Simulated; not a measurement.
**Cost against accuracy in the optics of CaH2S2 (model structure)**

Settings are changed, step by step, from a base run on CaH2S2 (model structure). The cell was made here by substitution or stacking, whether or not such a phase is known.

Calculated with an electronic-structure code; DFT, PBE, plane-wave PAW, default files, scalar-relativistic, independent-particle optical response without local fields.

## Step 1: Set-up

The cell holds 5 atoms: 1 Ca, 2 S and 2 H. Its edges and angles: a = 4.270 Å, b = 4.270 Å, c = 33.814 Å, α = 90.0°, β = 90.0°, γ = 120.0°. All O replaced by S in a single layer of CaH2O2. Vacuum lies along c. The height across the vacuum is the one that the program set for its solve, not the one typed.

## Step 2: Relaxation

The structure was built or cut out here, so it is relaxed before any spectrum is computed.

This step: DFT, PBE, plane-wave PAW, default files, scalar-relativistic, relaxation.

Contents of input.yaml:

```yaml
crystal:
  lattice:
    - [4.26994, 0.0, 0.0]
    - [-2.13497, 3.69787651, 0.0]
    - [0.0, 0.0, 20.208727]
  atoms:
    - { symbol: Ca, position: [0.66666667, 0.33333333, 0.5] }
    - { symbol: S, position: [0.0, 0.0, 0.56768318] }
    - { symbol: S, position: [0.33333333, 0.66666667, 0.43231682] }
    - { symbol: H, position: [0.0, 0.0, 0.62388825] }
    - { symbol: H, position: [0.33333333, 0.66666667, 0.37611175] }
  periodic: [true, true, false]
kpoints:
  mp_grid: { grid: [7, 7, 1] }
scf:
  occupations: { method: fermi_dirac, width: 0.05 }
hamiltonian:
  xc: pbe
  pseudopotentials: { kind: paw }
output:
  forces: true
  stress: true
relax:
  f_tol: 0.02
  max_steps: 50
  cell: {}
```

The run is started by

```sh
> dft run input.yaml --threads 4 --pin off --max-ram 8192MiB --backend cpu --events-out ev --progress --plain --runs-dir out
```

Numbers of over 12 decimals in the logs are rounded to 6 here.

What it wrote:

```text
[...]
cell:  # Å, volume = 570.0869 Å³
    - [4.412186, 0.0, 0]
    - [-2.206093, 3.821065, 0]
    - [0, 0, 33.814495291031]
  atoms:
    - { symbol: Ca, position: [0.666667, 0.333333, 0.298818] }
    - { symbol: S, position: [4.440892102636529e-17, 2.812565012122812e-17, 0.337599] }
    - { symbol: S, position: [0.333333, 0.666667, 0.260036] }
    - { symbol: H, position: [4.440892102636529e-17, 2.812565012122812e-17, 0.377511] }
    - { symbol: H, position: [0.333333, 0.666667, 0.220124] }
[key lines of the parts left out:]
SCF converged after 6 iterations
Free energy (F): -3657.255566 eV
Fermi energy:    -3.262806 eV
P = ½ c Tr σ = 0.0032 N/m
```

Run time: 15 s. Hardware: 4 threads of Intel Xeon Platinum 8488C (Sapphire Rapids), shared host; peak memory 0.8 GiB.

With the open boundary the program solves in a cell lengthened to 33.8 Å along the normal; volumes below are of that cell.

The steps of the relaxation:

```
step  energy less that of the first step (eV)  largest force component (eV/Å)  volume (Å³)
   1                                   0.0000                          9.5567       533.92
   2                                  -1.3560                          3.6564       546.45
   3                                  -1.6014                          1.0996       563.01
   4                                  -1.7098                          0.1706       563.74
   5                                  -1.7113                          0.0265       566.29
   6                                  -1.7114                          0.0230       568.31
   7                                  -1.7114                          0.0214       569.40
   8                                  -1.7114                          0.0060       570.09
  9*                                  -1.7138                          0.0076       570.09
```

Relaxation steps marked * repeat the geometry before them on a plane-wave basis chosen anew for their cell, so energy and pressure can jump there.

The run keeps the 12 symmetry operations that it works with, so distortions that break them were not tested.

```
cell as run  before  after  change
      a (Å)   4.270  4.412  +3.3 %
      b (Å)   4.270  4.412  +3.3 %
```

The atoms that moved most (Å, along periodic axes as changes of fractional coordinates times the final cell, across vacuum about the mean position):

```
atom     dx     dy      dz  length
  H5  0.000  0.000  -0.157   0.157
  H4  0.000  0.000   0.157   0.157
  S2  0.000  0.000  -0.056   0.056
  S3  0.000  0.000   0.056   0.056
```

The relaxed structure:

```xyz
5
Lattice="4.4122 0.0000 0.0000 -2.2061 3.8211 0.0000 0.0000 0.0000 33.8145" Properties=species:S:1:pos:R:3
Ca    2.2061    1.2737   10.1044
S     0.0000    0.0000   11.4157
S     0.0000    2.5474    8.7930
H     0.0000    0.0000   12.7653
H     0.0000    2.5474    7.4434
```

The relaxation ends with a largest force component of 0.0076 eV/Å.

## Step 3: Spectrum

The spectrum is a sum over vertical transitions between filled and empty bands at the fixed density, so many empty bands are needed.

This step: DFT, PBE, plane-wave PAW, default files, scalar-relativistic, independent-particle optical response without local fields.

Contents of input.yaml:

```yaml
crystal:
  lattice:
    - [4.4121855135, 0.0, 0.0]
    - [-2.2060927567, 3.8210647409, 0.0]
    - [0.0, 0.0, 20.32]
  atoms:
    - { symbol: Ca, position: [0.6666666667, 0.3333333333, 0.5] }
    - { symbol: S, position: [0.0, 0.0, 0.5645356852] }
    - { symbol: S, position: [0.3333333333, 0.6666666667, 0.4354643148] }
    - { symbol: H, position: [0.0, 0.0, 0.6309532727] }
    - { symbol: H, position: [0.3333333333, 0.6666666667, 0.3690467273] }
kpoints:
  mp_grid: { grid: [7, 7, 1] }
scf:
  occupations: { method: fixed }
hamiltonian:
  xc: pbe
  pseudopotentials: { kind: paw }
output:
  optics:
    e_range: [0, 12]
    de: 0.05
    sigma: 0.15
    nscf_kmesh: { grid: [12, 12, 1] }
    bands: { spectra_wanted_up_to: 12 }
```

What it wrote:

```text
[...]
Crystal: 5 atoms, lattice volume = 342.580 Å³
Basis set: ecut = 420 eV, 6757 PW (Γ)
Bands: 17, of which v1, the nominal top of the filled ones, is band 12 counted from 1 (11 counted from 0)
[...]
k-points: 8 of 49
[...]
SCF 1 converged in 9 iterations: F = -3657.255632 eV  dr2 = 2.36e-12
[...]
SCF converged after 9 iterations
Free energy (F): -3657.255632 eV
[...]
Fermi energy:    -3.077648 eV
[...]
(head of the table of spectra)
# eps_inf(xx yy zz) = 1.798086 1.798086 1.765080
# eps_inf_bands = all
# eps_inf_summed_bands(xx yy zz) = 1.787805 1.787805 1.759207
# eps_inf_completed(xx yy zz) = 1.798086 1.798086 1.765080
# k_sum = mesh_cells
# eps2_relative_error = 0.0004
# eps_inf_relative_error = 0.0045
# f_sum_n_eff(xx yy zz) = 17.643132 17.643132 18.527235 of n_electrons = 24.000000
# f_sum_n_eff_momentum_only(xx yy zz) = 20.018307 20.018307 21.362218
# n_bands = 57
# n_bands_set_by = photon_energy
# valid_up_to_ev = 15.659667
# evaluated_top_ev = 57.500000
# all_electron_strengths = true
# band_completion = completed
# lanczos_steps = 7
# wanted_up_to_ev = 12.000000
# change_inside_cells = 0.0002 (estimated)
```

Elapsed: 21 s, on 4 threads; peak memory 1.4 GiB; 77 s of CPU time.

Numbers from this step:

```
static polarisability along x                         : 1.291 Å
onset (0.5 % absorbance, or the direct gap if higher) : 3.851 eV
strongest absorbance peak                             : 6.993 eV
peak absorbance                                       : 11.66 %
least direct gap on the mesh                          : 3.849 eV
bands summed                                          : 57
spectra valid up to                                   : 15.66 eV
program's estimate of the k-sum error in Im epsilon   : 0.04 %
electrons in the f-sum                                : 17.64
```

The absorbance of the free sheet, E ∥ x or y has structure finer than the step of the table below, so its rows give means over 0.5 eV, whole bins alone (the curve runs from 0 to 12 eV). Peaks (eV: height): 5.75: 8.80, 7.00: 11.7, 7.55: 9.87, 9.45: 8.79.

Table of absorbance of the free sheet, E ∥ x or y by photon energy; means over each step:

photon energy (eV), absorbance of the free sheet, E ∥ x or y (%) and a bar:
```
      3.0        0.0 
      3.5        0.0 
      4.0        0.7 ##
      4.5        4.1 ############
      5.0        6.2 ##################
      5.5        7.0 ####################
      6.0        6.0 #################
      6.5        7.1 ####################
      7.0       10.5 ##############################
      7.5        8.9 #########################
      8.0        7.9 #######################
      8.5        6.2 ##################
      9.0        6.0 #################
      9.5        8.2 #######################
     10.0        6.5 ###################
     10.5        6.3 ##################
     11.0        5.8 #################
     11.5        5.1 ###############
```

## Step 4: Open boundary along the normal

Images of the sheet along the normal can still act on each other, so their distance or their coupling is changed.

Changes to input.yaml since step 3:

```diff
@@ -11,2 +11,3 @@
     - { symbol: H, position: [0.3333333333, 0.6666666667, 0.3690467273] }
+  periodic: [true, true, false]
 kpoints:
```

What it wrote:

```text
[...]
Crystal: 5 atoms, lattice volume = 580.698 Å³
Basis set: ecut = 420 eV, 11449 PW (Γ)
Bands: 17, of which v1, the nominal top of the filled ones, is band 12 counted from 1 (11 counted from 0)
[...]
k-points: 8 of 49
[...]
SCF 1 converged in 10 iterations: F = -3657.255660 eV  dr2 = 1.15e-12
[...]
SCF converged after 10 iterations
Free energy (F): -3657.255660 eV
[...]
Fermi energy:    -5.191275 eV
[...]
(head of the table of spectra)
# eps_inf(xx yy zz) = 1.470751 1.470751 1.451328
# eps_inf_bands = all
# eps_inf_summed_bands(xx yy zz) = 1.465157 1.465157 1.448075
# eps_inf_completed(xx yy zz) = 1.470751 1.470751 1.451328
# k_sum = mesh_cells
# eps2_relative_error = 0.0004
# eps_inf_relative_error = 0.0050
# f_sum_n_eff(xx yy zz) = 17.709987 17.709987 18.559157 of n_electrons = 24.000000
# f_sum_n_eff_momentum_only(xx yy zz) = 20.124283 20.124283 21.413880
# n_bands = 75
# n_bands_set_by = photon_energy
# valid_up_to_ev = 16.119875
# evaluated_top_ev = 57.900000
# all_electron_strengths = true
# band_completion = completed
# lanczos_steps = 6
# wanted_up_to_ev = 12.000000
# change_inside_cells = 0.0001 (estimated)
```

Wall time 38 s (4 threads); peak memory 1.7 GiB.

Numbers from this step:

```
static polarisability along x                         : 1.290 Å
onset (0.5 % absorbance, or the direct gap if higher) : 3.852 eV
strongest absorbance peak                             : 6.996 eV
peak absorbance                                       : 11.57 %
least direct gap on the mesh                          : 3.851 eV
bands summed                                          : 75
spectra valid up to                                   : 16.12 eV
electrons in the f-sum                                : 17.71
```

The absorbance of the free sheet has structure finer than the step of the table below, so its rows give means over 0.5 eV, whole bins alone (the curve runs from 0 to 12 eV). Peaks (eV: height): base run 5.75: 8.80, 7.00: 11.7, 7.55: 9.87, 9.45: 8.79; open boundary along the normal 5.75: 8.75, 7.00: 11.6, 7.60: 9.78, 9.70: 8.48, 10.30: 7.22.

The runs together. Table of absorbance of the free sheet by photon energy; means over each step:

```
photon energy (eV)  base run (%)  open boundary along the normal (%)
               3.0             0                                   0
               3.5        0.0209                              0.0204
               4.0         0.682                               0.683
               4.5          4.08                                4.09
               5.0          6.24                                6.25
               5.5          7.01                                6.95
               6.0          6.00                                6.12
               6.5          7.08                                7.04
               7.0          10.5                                10.4
               7.5          8.89                                8.95
               8.0          7.92                                8.10
               8.5          6.18                                6.08
               9.0          6.00                                5.98
               9.5          8.23                                8.25
              10.0          6.55                                6.41
              10.5          6.35                                6.49
              11.0          5.84                                6.00
              11.5          5.12                                4.90
```

The static polarisability stays at 1.29 Å, the least direct gap stays at 3.85 eV, the onset stays at 3.85 eV and the strongest peak hardly moves (6.993 to 6.996 eV), at 1.8 times the base run's time.

## Step 5: Settings drawn wide

A run with unusual but legal settings.

input.yaml, the sections that differ from step 4:

```yaml
crystal:
  lattice:
    - [4.4121855135, 0.0, 0.0]
    - [-2.2060927567, 3.8210647409, 0.0]
    - [0.0, 0.0, 20.32]
  atoms:
    - { symbol: Ca, position: [0.6666666667, 0.3333333333, 0.5] }
    - { symbol: S, position: [0.0, 0.0, 0.5645356852] }
    - { symbol: S, position: [0.3333333333, 0.6666666667, 0.4354643148] }
    - { symbol: H, position: [0.0, 0.0, 0.6309532727] }
    - { symbol: H, position: [0.3333333333, 0.6666666667, 0.3690467273] }
kpoints:
  mp_grid: { grid: [6, 6, 1] }
hamiltonian:
  xc: pbe
  pseudopotentials: { kind: paw, source: dft }
accuracy: high
# scf, output: as in step 4
```

What it wrote:

```text
[...]
Crystal: 5 atoms, lattice volume = 342.580 Å³
Basis set: ecut = 800 eV, 17583 PW (Γ)
Bands: 17, of which v1, the nominal top of the filled ones, is band 12 counted from 1 (11 counted from 0)
Symmetry: 12 space group operations
[...]
k-points: 7 of 36
[...]
SCF iter   1: F=—  HF=-3658.125815 eV  |F-HF|=—  |Δ(HF+E_count)|=         —  Δρ=2.46e-2  dr2=3.01e0  ethr=3.10e-3  ⟨swp⟩=7.1  Hψ=699  notcnv=0  defer=17
[...]
SCF iter  11: F=-3657.185772 eV  HF=-3657.185772 eV  |F-HF|=4.09e-12  |Δ(HF+E_count)|=  2.00e-10  Δρ=1.01e-8  dr2=5.06e-13  ethr=1.00e-12  ⟨swp⟩=20.6  Hψ=1170  notcnv=0
SCF 1 converged in 11 iterations: F = -3657.185772 eV  dr2 = 5.06e-13
[...]
NSCF: frozen V_eff on 19 k-points
[...]
output.optics: what the bands over the 57 summed would add to eps1, eps2 and the energy-loss function is held between a lower and an upper bound (11 Lanczos steps). eps1, eps2 and their loss function (loss_summed_bands) are given on every row as the summed bands alone make them. Along an axis, on a row where the two bounds hold the loss function to about 1 % of the greater of itself and 0.5 % of |1/eps|, its cell (loss_completed) is given, with the completed eps1 and eps2 that it is formed of (a cell that is left empty reads nan in the table and null in the record). The two bounds hold it so along every axis on all 241 rows up to 12.000 eV. [rest of the remark cut]
SCF converged after 11 iterations
Free energy (F): -3657.185772 eV
[...]
Internal energy: -3657.185772 eV  (E = F + TS)
E sigma→0 (E₀):  -3657.185772 eV
Fermi energy:    -3.071411 eV
[...]
--- Band table (eV; the first three rows and the last of 7) ---
  k-point 0: bands = [... 8 lower, -4.1080, -4.1080, -3.0714, -3.0714, 0.7778, 1.3813, 1.4054, 1.6929, ... 1 higher]
  k-point 1: bands = [... 8 lower, -4.1175, -4.0676, -3.5481, -3.2054, 1.1052, 1.3076, 1.5631, 1.7389, ... 1 higher]
  k-point 2: bands = [... 8 lower, -4.4737, -4.0094, -3.9620, -3.4753, 0.9758, 1.7029, 2.1000, 2.2875, ... 1 higher]
  k-point 6: bands = [... 8 lower, -4.7504, -4.2259, -4.2259, -3.6157, 1.7289, 1.7289, 1.9361, 3.3842, ... 1 higher]
```

Elapsed: 50 s, on 4 threads; peak memory 1.9 GiB.

The run finished with changed settings (accuracy = "high", kpoints.mp_grid.grid = [6, 6, 1] and hamiltonian.pseudopotentials = {"kind": "paw", "source": "dft"}); it serves as a test.

The static polarisability stays at 1.29 Å, the least direct gap stays at 3.85 eV, the onset stays at 3.85 eV and the strongest peak stays at 6.99 eV, at 2.4 times the base run's time.

The absorbance of the free sheet has structure finer than the step of the table below, so its rows give means over 0.5 eV, whole bins alone (the curve runs from 0 to 12 eV). Peaks (eV: height): sound run 5.75: 8.80, 7.00: 11.7, 7.55: 9.87, 9.45: 8.79; this run 5.75: 8.82, 7.00: 11.6, 7.55: 9.85, 9.45: 8.78, 10.25: 7.53.

The runs together. Table of absorbance of the free sheet by photon energy; means over each step:

```
photon energy (eV)  sound run (%)  this run (%)
               3.0              0             0
               3.5         0.0209        0.0209
               4.0          0.682         0.682
               4.5           4.08          4.08
               5.0           6.24          6.24
               5.5           7.01          7.00
               6.0           6.00          6.01
               6.5           7.08          7.06
               7.0           10.5          10.5
               7.5           8.89          8.90
               8.0           7.92          7.90
               8.5           6.18          6.22
               9.0           6.00          5.97
               9.5           8.23          8.25
              10.0           6.55          6.54
              10.5           6.35          6.36
              11.0           5.84          5.84
              11.5           5.12          5.10
```

## Step 6: Summary of results

```
static polarisability along x                         : 1.29 Å
onset (0.5 % absorbance, or the direct gap if higher) : 3.85 eV
strongest absorbance peak                             : 6.99 eV
peak absorbance                                       : 11.7 %
```

**Reading.** The static polarisability changes by under 1 % in “open boundary along the normal”. In the base run the highest peak of the absorbance is 11.7 % of normally incident light, at 6.99 eV (E ∥ x, up to 12 eV). Excitons and phonon-assisted transitions are missing, and so are local fields; PBE gaps are as a rule too small, which pulls the onset down and the polarisability up. In the base run ε includes the program's bounded estimate of what the bands above those summed add. In the base run the cell is 20.3 Å high, and the in-plane polarisability is (ε − 1) times that height over 4π; a run in another cell uses its own height.

[Logs are printed without paths, hosts, clocks, repeated set-up lines and the standing remarks that a program may print on its own settings, such as how far it seeks lower states.]

[Hosts, paths, dates, database ids (printed as entryN), source tags and the programs' standing remarks are cut or masked in the printed files.]
